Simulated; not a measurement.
## Second-order optical response of GaP

How strongly does GaP double the frequency of light?

Program: an electronic-structure code. Level of theory: DFT, PBE, plane-wave PAW, default files, scalar-relativistic, independent-particle optical response without local fields. Results are calculated unless marked as measured.

This is a report of a sequence of runs, with most program output left out.

### 1. The starting structure

It takes space group F-43m (No. 216, cubic). Conventional cell: a = 5.451 Å, b = 5.451 Å, c = 5.451 Å, α = 90.00°, β = 90.00°, γ = 90.00°. Ga has 4 P at 2.36 Å nearest. P has 4 Ga at 2.36 Å nearest. Farther neighbours are not listed.

### 2. Ground state and bands

The self-consistent density comes first; it also tells whether there is a gap, which decides the occupations and the need for a Drude term.

This step: DFT, PBE, plane-wave PAW, default files, scalar-relativistic, ground state.

input.yaml reads:

```yaml
crystal:
  lattice:
    - [0.0, 2.72525, 2.72525]
    - [2.72525, 0.0, 2.72525]
    - [2.72525, 2.72525, 0.0]
  atoms:
    - { symbol: Ga, position: [0.0, 0.0, 0.0] }
    - { symbol: P, position: [0.75, 0.75, 0.75] }
kpoints:
  mp_grid: { grid: [7, 7, 7] }
  band_path:
    path:
      - [[0.0, 0.0, 0.0], [0.5, 0.0, 0.5], [0.5, 0.25, 0.75], [0.375, 0.375, 0.75], [0.0, 0.0, 0.0], [0.5, 0.5, 0.5], [0.625, 0.25, 0.625], [0.5, 0.25, 0.75], [0.5, 0.5, 0.5], [0.375, 0.375, 0.75]]
      - [[0.625, 0.25, 0.625], [0.5, 0.0, 0.5]]
    npoints: 6
scf:
  occupations: { method: fermi_dirac, width: 0.05 }
  n_extra_bands: 6
hamiltonian:
  xc: pbe
  pseudopotentials: { kind: paw }
output:
  forces: true
  stress: true
  populations: true
  write_bands: true
  write_density: true
  write_potential: true
  elf: true
  volumetric_format: npy
```

Started as:

```bash
$ dft run input.yaml --threads 4 --pin off --max-ram 8192MiB --backend cpu --events-out ev --progress --plain --runs-dir out
```

Elapsed: 7 s, on 4 threads of AMD EPYC 7R13 (Zen 3), shared host; peak memory 0.46 GiB; 4 s of CPU time.

Numbers from this step:

- free energy: -4539.5442 eV
- Fermi energy: 7.864 eV
- gap by band count: 1.591 eV
- electrons: 18
- symmetry operations: 24
- pressure: 2.510 GPa
- volume: 40.48 Å³
- gap on the path: 1.592 eV
- least direct gap on the path: 1.828 eV

There is a gap, 1.59 eV on the path. The cell is left with a pressure of 2.5 GPa, as it stands unrelaxed at this level.

### 3. Spectrum

The spectrum is a sum over vertical transitions between filled and empty bands at the fixed density, so many empty bands are needed.

This step: DFT, PBE, plane-wave PAW, default files, scalar-relativistic, independent-particle optical response without local fields.

input.yaml, the sections that differ from step 2:

```yaml
kpoints:
  mp_grid: { grid: [7, 7, 7] }
scf:
  occupations: { method: fixed }
output:
  optics:
    e_range: [0, 20]
    de: 0.05
    sigma: 0.15
    nscf_kmesh: { grid: [8, 8, 8] }
    bands: { spectra_wanted_up_to: 20 }
# crystal, hamiltonian: as in step 2
```

Wall time 3.5 s (4 threads); peak memory 0.61 GiB.

This step gave:

```
electronic dielectric constant ε∞, mean over x, y and z (by symmetry where fewer were run)                                                          : 10.90
absorption onset, first axis (α over 10⁴ cm⁻¹, or the direct gap if that lies higher)                                                               : 1.906 eV
main peak of Im epsilon, first axis                                                                                                                 : 4.480 eV
centre of weight of the strongest loss peak in the window                                                                                           : 15.98 eV
photocurrent from vertical transitions in a film 500 nm thick on a perfect mirror (two passes), AM1.5G, no front reflection, all carriers collected : 16.70 mA/cm²
least direct gap on the mesh                                                                                                                        : 1.828 eV
bands summed                                                                                                                                        : 30
spectra valid up to                                                                                                                                 : 29.05 eV
program's estimate of the k-sum error in Im epsilon                                                                                                 : 0.35 %
electrons in the f-sum                                                                                                                              : 8.717
```

The Im ε, any direction has structure finer than the step of the table below, so its rows give means over 1 eV, whole bins alone (the curve runs from 0 to 20 eV). Peaks (eV: height): 4.5: 37.3.

Im ε, any direction against photon energy; means over each step:

photon energy (eV), Im ε, any direction and a bar:
```
        1        0.0 
        2        0.7 #
        3        9.9 ###############
        4       19.8 ##############################
        5       17.9 ###########################
        6       10.1 ###############
        7        4.7 #######
        8        2.7 ####
        9        2.2 ###
       10        1.4 ##
       11        0.9 #
       12        0.6 #
       13        0.4 #
       14        0.3 
       15        0.2 
       16        0.2 
       17        0.2 
       18        0.2 
       19        0.2
```

### 4. Second-order susceptibility

The static χ(2) follows from first-order wave functions by the 2n+1 theorem, local fields included.

This step: DFT, PBE, plane-wave PAW, default files, scalar-relativistic, static second-order response by perturbation theory.

input.yaml, the sections that differ from step 3:

```yaml
dielectric:
  raman: true
# crystal, kpoints, scf, hamiltonian: as in step 3
# output: removed
```

Wall time 45 s (4 threads); peak memory 1 GiB; 2.8 min of CPU time.

This step gave:

- largest chi(2) component at low energy: 112.7 pm/V

Static second-order susceptibility; symmetry ties some of these components together. Chi2, by row:

```csv
component,χ(2) (pm/V),d (pm/V)
xyz,-112.7,-56.37
```

### 5. Results

```yaml
gap_on_the_path: 1.59 eV
least_direct_gap_on_the_path: 1.83 eV
electronic_dielectric_constant_eps_infinity_mean_over_x_y_and_z_by_symmetry_where_fewer_were_run_independent_particles: 10.9
absorption_onset_first_axis_alpha_over_1e4_cm_minus1_or_the_direct_gap_if_that_lies_higher: 1.91 eV
main_peak_of_im_epsilon_first_axis: 4.48 eV
centre_of_weight_of_the_strongest_loss_peak_in_the_window_first_axis: 16.0 eV
photocurrent_from_vertical_transitions_in_a_film_500_nm_thick_on_a_perfect_mirror_two_passes_am1p5g_no_front_reflection_all_carriers_collected: 16.7 mA/cm²
largest_chi_2_component_at_low_energy_second_order_susceptibility: 113 pm/V
```

In words: The largest component at low energy is 113 pm/V. In the base spectrum excitons and phonon-assisted transitions are missing, and so are local fields; PBE gaps are as a rule too small, which pulls the onset down and ε∞ up. In the base run ε includes the program's bounded estimate of what the bands above those summed add.

[Logs are printed without paths, hosts, clocks, repeated set-up lines and the standing remarks that a program may print on its own settings, such as how far it seeks lower states.]

[Hosts, paths, dates, database ids (printed as entryN), source tags and the programs' standing remarks are cut or masked in the printed files.]
